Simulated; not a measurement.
# InSe (layers cut from the bulk crystal): band gap by G0W0 on PBE, part 2 of 3

Wanted: the gap of InSe (layers cut from the bulk crystal) with a many-body correction, and the time that it takes.

PBE, then G0W0 on it, plane waves, PAW. Known limits of the many-body steps: finite bands, screening cutoff and k mesh; no spin-orbit coupling in G0W0; d shells not analysed; screening cutoff under 40 eV in some runs.

So far. Step 2 (Relaxing the structure): The program's warnings for this run: band table not solved further.

## Step 3: The PBE band structure

Levels along a band path and on the mesh show where this functional puts the band edges.

This step: DFT, PBE, plane waves, PAW.

The cell differs from the one that the last finished run ended in (c 73.900 → 67.200 Å).

File input.yaml:

```yaml
crystal:
  lattice:
    - [4.0343717176, 0.0, 0.0]
    - [-2.0171858588, 3.4938683957, 0.0]
    - [0.0, 0.0, 67.2]
  atoms:
    - { symbol: Se, position: [0.3333333333, 0.6666666667, 0.3362946616] }
    - { symbol: In, position: [0.6666666667, 0.3333333333, 0.3554941913] }
    - { symbol: In, position: [0.6666666667, 0.3333333333, 0.3970705408] }
    - { symbol: Se, position: [0.3333333333, 0.6666666667, 0.4162101768] }
    - { symbol: Se, position: [0.6666666667, 0.3333333333, 0.4601272497] }
    - { symbol: In, position: [0.0, 0.0, 0.4792241869] }
    - { symbol: In, position: [0.0, 0.0, 0.5207758131] }
    - { symbol: Se, position: [0.6666666667, 0.3333333333, 0.5398727503] }
    - { symbol: Se, position: [0.3333333333, 0.6666666667, 0.5837898232] }
    - { symbol: In, position: [0.6666666667, 0.3333333333, 0.6029294592] }
    - { symbol: In, position: [0.6666666667, 0.3333333333, 0.6445058087] }
    - { symbol: Se, position: [0.3333333333, 0.6666666667, 0.6637053384] }
  periodic: [true, true, false]
kpoints:
  mp_grid: { grid: [6, 6, 1] }
  band_path:
    path:
      - [0, 0, 0]
      - [0.5, 0, 0]
      - [0.3333333333333, 0.3333333333333, 0]
      - [0, 0, 0]
    npoints: 10
hamiltonian:
  xc: pbe
scf:
  occupations: { method: fermi_dirac, width: 0.02 }
  n_extra_bands: 8
output:
  eigenvalues: true
  forces: true
  stress: true
  write_density: true
  write_potential: true
  elf: true
  volumetric_format: npy
```

Launch:

```
$ dft run input.yaml --threads 3 --pin off --max-ram 92160MiB --backend cuda --events-out ev --progress --plain --runs-dir out --devices 1 --max-vram 13GiB
```

Numbers of over 12 decimals in the logs are rounded to 6 here.

The program printed:

```text
[...]
GPUs: using 1 of 1 available (devices: 1).
[...]
GPU FFT provider: cuFFT
GPU libraries: cuBLAS 13.8.2, cuFFT 12.4.0, cuSOLVER 12.3.4
Crystal: 12 atoms, lattice volume = 947.222 Å³
Basis set: ecut = 420 eV, 18573 PW (Γ), exchange–correlation on 54×54×900 points (8 copies of the dense FFT grid, shifted against one another)
Bands: 95, of which v1, the nominal top of the filled ones, is band 87 counted from 1 (86 counted from 0)
Symmetry: 12 space group operations
[...]
k-points: 7 of 36 (time reversal used)
[...]
GPU buffer pool allocated for 328050 grid points (all kernels)
[...]
SCF iter   1: F=—  HF=-66407.690586 eV  |F-HF|=—  |Δ(HF+E_count)|=         —  Δρ=1.16e-3  dr2=8.37e-2  ethr=1.77e-3  ⟨swp⟩=9.7  Hψ=3296  notcnv=0  defer=1
[...]
SCF iter  10: F=-66407.681110 eV  HF=-66407.681110 eV  |F-HF|=9.53e-9  |Δ(HF+E_count)|=   1.67e-8  Δρ=5.33e-7  dr2=3.93e-9  ethr=5.75e-11  ⟨swp⟩=22.7  Hψ=6763  notcnv=0
SCF 1 converged in 10 iterations: F = -66407.681110 eV  dr2 = 3.93e-9
[...]
NSCF: frozen V_eff on 31 k-points
SCF converged after 10 iterations
Free energy (F): -66407.681110 eV
[...]
Internal energy: -66407.681110 eV  (E = F + TS)
E sigma→0 (E₀):  -66407.681110 eV
Fermi energy:    -5.109149 eV
[...]
--- Forces (eV/Å), atoms counted from 1 ---
  atom   1  Se    -0.00000000    -0.00000000    -0.07625798
  atom   2  In     0.00000000     0.00000000    -0.07139274
  atom   3  In     0.00000000     0.00000000    -0.00019327
  atom   4  Se     0.00000000    -0.00000000    -0.02140322
  atom   5  Se    -0.00000000    -0.00000000     0.01244816
  atom   6  In     0.00000000     0.00000000    -0.00700265
  atom   7  In     0.00000000     0.00000000     0.00700265
  atom   8  Se    -0.00000000    -0.00000000    -0.01244816
  atom   9  Se     0.00000000    -0.00000000     0.02140322
  atom  10  In     0.00000000     0.00000000     0.00019327
  atom  11  In     0.00000000     0.00000000     0.07139274
  atom  12  Se    -0.00000000    -0.00000000     0.07625798
  max |Σ_I F_I| component: 6.48e-17 eV/Å
--- 2D stress c σ (N/m, compression-positive) ---
        4.020157       0.000000       0.000000
        0.000000       4.020157       0.000000
        0.000000       0.000000       0.000000
  P = ½ c Tr σ = 4.0202 N/m
--- Band table (eV; the first three rows and the last of 7) ---
  k-point 0: bands = [... 83 lower, -6.3550, -6.3550, -6.0890, -5.5384, -4.6965, -4.1492, -3.7290, -3.1745, ... 4 higher]
  k-point 1: bands = [... 83 lower, -6.5940, -6.2063, -5.8835, -5.5692, -3.6056, -3.4457, -3.2570, -2.5364, ... 4 higher]
  k-point 2: bands = [... 83 lower, -7.0306, -6.4531, -6.3525, -6.2370, -3.6815, -3.6727, -3.4245, -3.4053, ... 4 higher]
  k-point 6: bands = [... 83 lower, -7.2453, -7.0906, -6.9740, -6.8617, -3.5441, -3.4293, -3.4049, -2.9373, ... 4 higher]
```

Elapsed: 12 s, on 1 × NVIDIA H100 80GB HBM3 (shared by 6 runs) with 3 threads of AMD EPYC 7R13 (Zen 3), shared host; peak memory 1.4 GiB; 21 s of CPU time.

Numbers from this step:

```
filled bands                    : 87
gap                             : 0.7836 eV
valence top at                  : k = (0.100, 0.000, 0.000)
conduction bottom at            : Γ
least direct gap                : 0.8419 eV
cell height                     : 67.2 Å
thickness between outer atoms   : 22.00 Å
ionisation potential (top face) : 5.480 eV
electron affinity (top face)    : 4.696 eV
```

Over mesh and path the gap is 0.784 eV, from k = (0.100, 0.000, 0.000) to k = Γ. The least direct gap found is 0.842 eV, at k = Γ. On the 6×6×1 mesh alone the same run gives 0.842 eV, so that mesh misses an edge of PBE: 0.842 − 0.784 = +0.058 eV.

Electronic bands along the path, in eV, zero at the top of the highest nominally filled band:

```csv
point,band 84,band 85,band 86,band 87,band 88,band 89,band 90,band 91
Γ,-0.87,-0.87,-0.61,-0.06,0.78,1.33,1.75,2.31
halfway,-1.34,-0.72,-0.54,-0.39,2.06,2.15,2.29,2.33
M,-1.75,-1.48,-1.41,-1.28,1.46,1.55,1.78,1.79
halfway,-1.73,-1.43,-1.37,-1.32,1.97,2.13,2.14,2.23
K,-1.77,-1.61,-1.49,-1.38,1.94,2.05,2.08,2.54
halfway,-1.63,-0.69,-0.60,-0.52,2.38,2.49,2.58,2.76
Γ,-0.87,-0.87,-0.61,-0.06,0.78,1.33,1.75,2.31
```

Valence density in the ca plane at fractional y = 0.333, with atoms of In and Se within 0.2 Å of it. It is the smooth field of the valence electrons, not physical close to the nuclei.

Ten steps, logarithmic in the rise over the least value, from '0' (0 e/Å³) to '9' (36 e/Å³), each cell a mean:
```
00000000000000000000011111000011111000000111
00000000000000000000012343111134421000001134
00000000000000000000014665211256641000001368
00000000000000000000015775311357742000001379
00000000000000000000014664211246641000001367
00000000000000000000012332100123321000000123
00000000000000000000011111000011111000000011
00000000000000000000110000000000011100000000
00000000000000000001110000000000001110000000
00000000000000000001110000000000001110000000
00000000000000000000111000000000011100000000
```
Columns run along c (16.0 Å, from fractional 0.23 to 0.46 of the cell), rows up along a (4.0 Å). Atoms in or near the plane, at fractional coordinates: In at (0.36, 0.67), In at (0.40, 0.67), Se at (0.46, 0.67).

ELF in the ca plane at fractional y = 0.333, with atoms of In and Se within 0.2 Å of it. It is the smooth field of the valence electrons, not physical close to the nuclei.

Ten even steps from '0' (0.00) to '9' (0.85), each cell a mean:
```
00000000000000001234542222355322224442014888
00000000000000000012222223355332222210038998
00000000000000000001122001355310022110069974
00000000000000000001121000244200012100179961
00000000000000000001122001355310022110059985
00000000000000000012222223355332222220037998
00000000000000001245543222344322234542004788
00000000000000013567775322222222357775201245
00000000000000124678876421000012467887300001
00000000000000024678876421000012467887300011
00000000000000013467775322222222357765101355
```
Columns run along c (16.0 Å, from fractional 0.23 to 0.46 of the cell), rows up along a (4.0 Å). Atoms in or near the plane, at fractional coordinates: In at (0.36, 0.67), In at (0.40, 0.67), Se at (0.46, 0.67).

## Step 4: One-shot GW

G0W0 replaces the xc potential by a self-energy built once from the orbitals of the start. Levels are corrected in the window of bands that the input names, at points of the mesh.

This step: G0W0 on PBE, plane waves, PAW.

input.yaml, the sections that differ from step 3:

```yaml
kpoints:
  mp_grid: { grid: [6, 6, 1] }
scf:
  occupations: { method: fixed }
  convergence: { dr2_threshold: 1.0e-10 }
gw:
  n_empty_bands: 1259
  ecut_chi: 70.0
  qp_bands: [v4, c4]
  qp_kpoints: band_edges
  screening: { model: contour_deformation }
# crystal, hamiltonian: as in step 3
# output: removed
```

The program printed:

```text
GPUs: using 1 of 1 available (devices: 1).
[...]
GPU FFT provider: cuFFT
GPU libraries: cuBLAS 13.8.2, cuFFT 12.4.0, cuSOLVER 12.3.4
Crystal: 12 atoms, lattice volume = 947.222 Å³
Basis set: ecut = 420 eV, 18573 PW (Γ)
Bands: 105, of which v1, the nominal top of the filled ones, is band 87 counted from 1 (86 counted from 0)
Symmetry: 12 space group operations
[...]
k-points: 7 of 36 (time reversal used)
[...]
GPU buffer pool allocated for 328050 grid points (all kernels)
[...]
SCF iter   1: F=—  HF=-66407.690413 eV  |F-HF|=—  |Δ(HF+E_count)|=         —  Δρ=1.17e-3  dr2=8.26e-2  ethr=1.77e-3  ⟨swp⟩=6.4  Hψ=2666  notcnv=0  defer=109
[...]
SCF iter  14: F=-66407.681229 eV  HF=-66407.681229 eV  |F-HF|=1.02e-9  |Δ(HF+E_count)|=  1.89e-10  Δρ=2.18e-8  dr2=1.31e-11  ethr=1.00e-12  ⟨swp⟩=20.1  Hψ=4062  notcnv=0
SCF 1 converged in 14 iterations: F = -66407.681229 eV  dr2 = 1.31e-11
[...]
the band table was solved once the SCF had ended and its energy, with any forces and stress, was formed, with the checks that follow a solve (3519 applications of the Hamiltonian). They found nothing against the state; the energy, forces and stress were not computed again (output.eigenvalues in the input reference)
[...]
G₀W₀ screening: q 1/7
[... further progress lines ...]
SCF converged after 14 iterations
Free energy (F): -66407.681229 eV
[...]
Internal energy: -66407.681229 eV  (E = F + TS)
E sigma→0 (E₀):  -66407.681229 eV
Fermi energy:    -5.538263 eV
[...]
--- Band table (eV; the first three rows and the last of 7) ---
  k-point 0: bands = [... 83 lower, -6.3549, -6.3549, -6.0889, -5.5383, -4.6964, -4.1491, -3.7289, -3.1744, ... 14 higher]
  k-point 1: bands = [... 83 lower, -6.5940, -6.2062, -5.8834, -5.5691, -3.6055, -3.4456, -3.2569, -2.5363, ... 14 higher]
  k-point 2: bands = [... 83 lower, -7.0305, -6.4530, -6.3524, -6.2369, -3.6814, -3.6726, -3.4244, -3.4052, ... 14 higher]
  k-point 6: bands = [... 83 lower, -7.2452, -7.0904, -6.9739, -6.8616, -3.5440, -3.4293, -3.4047, -2.9372, ... 14 higher]
  ° read free of the cell's end (the report's vacuum.weakly_bound_levels)
--- G₀W₀: contour deformation, 7 samples at zero and on the imaginary axis and 2 off it, 36 q-points, 1259 empty bands' worth ---
  eigenvalues of the whole cell's RPA ε∞ on this k-mesh (on a slab, of 1 + 4πα/V) = 1.3248, 3.6946, 3.6946; static W/v taken at q = 0 is 0.365359
  gw.qp_kpoints: band_edges: 7 of 7 stored k-points solved, in 1 pass; an edge of the gap read off the rows below is read off those points alone
  `?` marks the rows in doubt; gw_qp.tsv's column doubts and the gw_qp event give each row's grounds
    ik  band        ε_KS         Σx   Σc(E_QP)       V_xc       Z   E_QP_lin       E_QP  E_QP is
     0    84     -6.3549   -17.9552     1.8064   -15.6931  0.7425    -6.8165    -6.8106  root
     0    85     -6.3549   -17.9552     1.8064   -15.6931  0.7425    -6.8165    -6.8106  root
     0    86     -6.0889   -15.2512     1.1521   -13.6054  0.7328    -6.5692    -6.5826  root
     0    87     -5.5383   -15.2174     0.8494   -14.0837  0.7525    -5.8240    -5.8226  root
     0    88     -4.6964   -10.6781    -2.6991   -13.6100  0.7758    -4.4629    -4.4636  root
     0    89     -4.1491   -10.8768    -2.7106   -13.9757  0.7569    -3.7791    -3.7608  root
     0    90     -3.7289   -10.7037    -3.0685   -14.1972  0.7584    -3.2950    -3.3040  root ?
     0    91     -3.1744    -8.3563    -3.5614   -12.3153  0.7728    -2.7804    -2.7767  root
     1    84     -6.5940   -17.7742     1.8712   -15.4242  0.7408    -7.0793    -7.0727  root
     1    85     -6.2062   -15.6015     1.4545   -13.5963  0.7394    -6.7514    -6.7568  root ?
     1    86     -5.8834   -15.9352     1.3747   -14.0771  0.7421    -6.3874    -6.3669  root
     1    87     -5.5691   -16.2203     1.2275   -14.5665  0.7507    -5.9994    -5.9954  root
     1    88     -3.6055   -10.9989    -3.1341   -14.5876  0.7662    -3.1462    -3.1509  root
     1    89     -3.4456   -10.8041    -3.2031   -14.4944  0.7582    -2.9497    -2.9584  root
     1    90     -3.2569   -10.9468    -3.3250   -14.7797  0.7577    -2.7368    -2.7491  root
     1    91     -2.5363    -7.5302    -3.7209   -11.6104  0.7623    -2.1792    -2.1770  root
     2    84     -7.0305   -17.4897     2.0084   -14.9632  0.7360    -7.5571    -7.5485  root
     2    85     -6.4530   -15.5623     1.4837   -13.5359  0.7398    -7.0066    -6.9958  root
     2    86     -6.3524   -15.5958     1.4324   -13.6208  0.7405    -6.9071    -6.8950  root
     2    87     -6.2369   -15.6007     1.3538   -13.7344  0.7476    -6.7568    -6.7493  root
     2    88     -3.6814    -7.2173    -3.3257   -10.7595  0.7794    -3.4639    -3.4649  root
     2    89     -3.6726    -8.9734    -3.3404   -12.6754  0.7730    -3.3082    -3.3111  root
     2    90     -3.4244    -9.0813    -3.3704   -12.8454  0.7642    -3.0255    -3.0307  root
     2    91     -3.4052    -9.7818    -3.3976   -13.6443  0.7601    -2.9301    -2.9403  root
     3    84     -7.2272   -17.3761     2.0722   -14.7709  0.7331    -7.7699    -7.7602  root
     3    85     -6.9586   -15.0329     1.5626   -12.8807  0.7330    -7.5653    -7.5482  root
     3    86     -6.8927   -15.1459     1.5510   -13.0076  0.7346    -7.4920    -7.4800  root
     3    87     -6.7629   -15.1088     1.4469   -13.1158  0.7460    -7.3178    -7.3090  root
     3    88     -4.0160    -8.8608    -3.2448   -12.4206  0.7774    -3.6992    -3.7011  root
     3    89     -3.9333    -8.2327    -3.1649   -11.6411  0.7756    -3.6887    -3.6898  root
     3    90     -3.6962    -8.8344    -3.2602   -12.4251  0.7681    -3.3610    -3.3657  root
     3    91     -3.6881    -9.3601    -3.3053   -13.0720  0.7645    -3.2749    -3.2815  root
     4    84     -7.1136   -16.8116     2.0818   -14.1894  0.7393    -7.6768    -7.6540  root
     4    85     -6.1714   -15.7302     1.4158   -13.7901  0.7440    -6.7067    -6.6957  root
     4    86     -6.0756   -16.0085     1.4269   -14.0641  0.7421    -6.6018    -6.5931  root
     4    87     -6.0046   -16.1385     1.4084   -14.2415  0.7470    -6.4998    -6.4932  root
     4    88     -3.1043   -10.7665    -3.4743   -14.7617  0.7589    -2.5752    -2.5834  root
     4    89     -2.9890   -10.9722    -3.5009   -15.0333  0.7504    -2.4160    -2.4288  root
     4    90     -2.9039   -10.9540    -3.5462   -15.0572  0.7510    -2.3360    -2.3468  root
     4    91     -2.7215    -7.5623    -3.5117   -11.3500  0.7664    -2.4436    -2.4455  root
     5    84     -7.1068   -16.8992     2.1480   -14.2276  0.7221    -7.6409    -7.6305  root
     5    85     -6.8239   -15.3232     1.5684   -13.1824  0.7367    -7.4105    -7.3963  root
     5    86     -6.7065   -15.3589     1.4967   -13.2895  0.7378    -7.2937    -7.2792  root
     5    87     -6.5779   -15.5204     1.4523   -13.5220  0.7460    -7.1331    -7.1239  root
     5    88     -3.4076    -8.4211    -3.3021   -12.0091  0.7710    -3.1201    -3.1217  root
     5    89     -3.2698    -9.4556    -3.3893   -13.2489  0.7649    -2.8616    -2.8659  root
     5    90     -3.2440    -7.7961    -3.2358   -11.2725  0.7652    -3.0017    -3.0033  root
     5    91     -3.2101    -8.6153    -3.3203   -12.2581  0.7628    -2.8848    -2.8876  root
     6    84     -7.2452   -16.8203     2.2761   -13.9898  0.7088    -7.8147    -7.7996  root
     6    85     -7.0904   -14.8446     1.4468   -12.8034  0.7496    -7.6962    -7.6848  root
     6    86     -6.9739   -15.0674     1.4615   -13.0116  0.7423    -7.5849    -7.5682  root
     6    87     -6.8616   -15.6174     1.5768   -13.4776  0.7408    -7.4356    -7.4245  root
     6    88     -3.5440    -7.2717    -3.2237   -10.6950  0.7733    -3.3435    -3.3444  root
     6    89     -3.4293    -6.9534    -3.2008   -10.3295  0.7690    -3.2531    -3.2539  root
     6    90     -3.4047    -7.1147    -3.2454   -10.5083  0.7760    -3.2561    -3.2566  root
     6    91     -2.9372   -10.0970    -3.6148   -14.2336  0.7591    -2.4060    -2.4154  root
```

Run time: 3.4 min. Hardware: 1 × NVIDIA H100 80GB HBM3 (shared by 6 runs) with 3 threads; peak memory 6.7 GiB.

Numbers from this step:

```
bands summed                                    : 1346
plane waves in the screening matrix             : 1261
q-points in the mesh                            : 36
G0W0 gap over the corrected points              : 1.359 eV
k of the valence top                            : 0, 0, 0
k of the conduction bottom                      : 0, 0, 0
starting gap on the mesh                        : 0.8419 eV
Z at the valence top                            : 0.7525
Z at the conduction bottom                      : 0.7758
least direct G0W0 gap over the corrected points : 1.359 eV
```

Over all 7 irreducible mesh points the G0W0 gap is 1.359 eV, direct, at k = Γ. The PBE gap of this run on the mesh is 0.842 eV. The two states that bound the G0W0 gap lie that far apart at the start, so the correction of the gap is 1.359 − 0.842 = +0.517 eV. The program marks 2 of the 56 corrected levels as in doubt (Σc rises), neither edge state among them.

Labels follow the order of the start: v1 is the top filled band, c1 the lowest empty one; levels that stay degenerate share a row, the window can cut a multiplet, doubted levels are not marked in this list, bands outside the window were not corrected, and the list may be a part of the corrected levels. Levels before and after the correction, in eV, zero at the valence-band top of each column:

```csv
,conduction bottom,valence top
Kohn-Sham,0.84,0.00
G0W0,1.36,0.00
```

```csv
,level,occupation,energy (eV)
Kohn-Sham,Γ v4-v3,2,-0.817
Kohn-Sham,Γ v2,2,-0.551
Kohn-Sham,Γ v1,2,0.000
Kohn-Sham,Γ c1,0,0.842
Kohn-Sham,Γ c2,0,1.389
Kohn-Sham,Γ c3,0,1.809
Kohn-Sham,Γ c4,0,2.364
G0W0,Γ v4-v3,2,-0.988
G0W0,Γ v2,2,-0.760
G0W0,Γ v1,2,0.000
G0W0,Γ c1,0,1.359
G0W0,Γ c2,0,2.062
G0W0,Γ c3,0,2.519
G0W0,Γ c4,0,3.046
```

The parts of the quasiparticle energy for the two states that bound the G0W0 gap, in eV on the run's own scale (QP = start + Σx + Σc − Vxc, with Σc at the quasiparticle energy):

```csv
edge,k,band,start,Σx,Σc,Vxc,Z,QP
valence top,Γ,87,−5.538,−15.217,0.849,−14.084,0.752,−5.823
conduction bottom,Γ,88,−4.696,−10.678,−2.699,−13.610,0.776,−4.464
```

[end of part 2 of 3]

[Paths, hosts, dates, memory and timing lines, banners, echoed tables and standing remarks are left out of the program output.]

[Logs are printed without paths, hosts, clocks, repeated set-up lines and the standing remarks that a program may print on its own settings, such as how far it seeks lower states.]

[Runs of the session that timed out or met a known fault of the program may be left out.]

[Cells called generated may have been cut or substituted from an entry of the Crystallography Open Database or the Materials Project.]

[Hosts, paths, dates, database ids (printed as entryN), source tags and the programs' standing remarks are cut or masked in the printed files.]
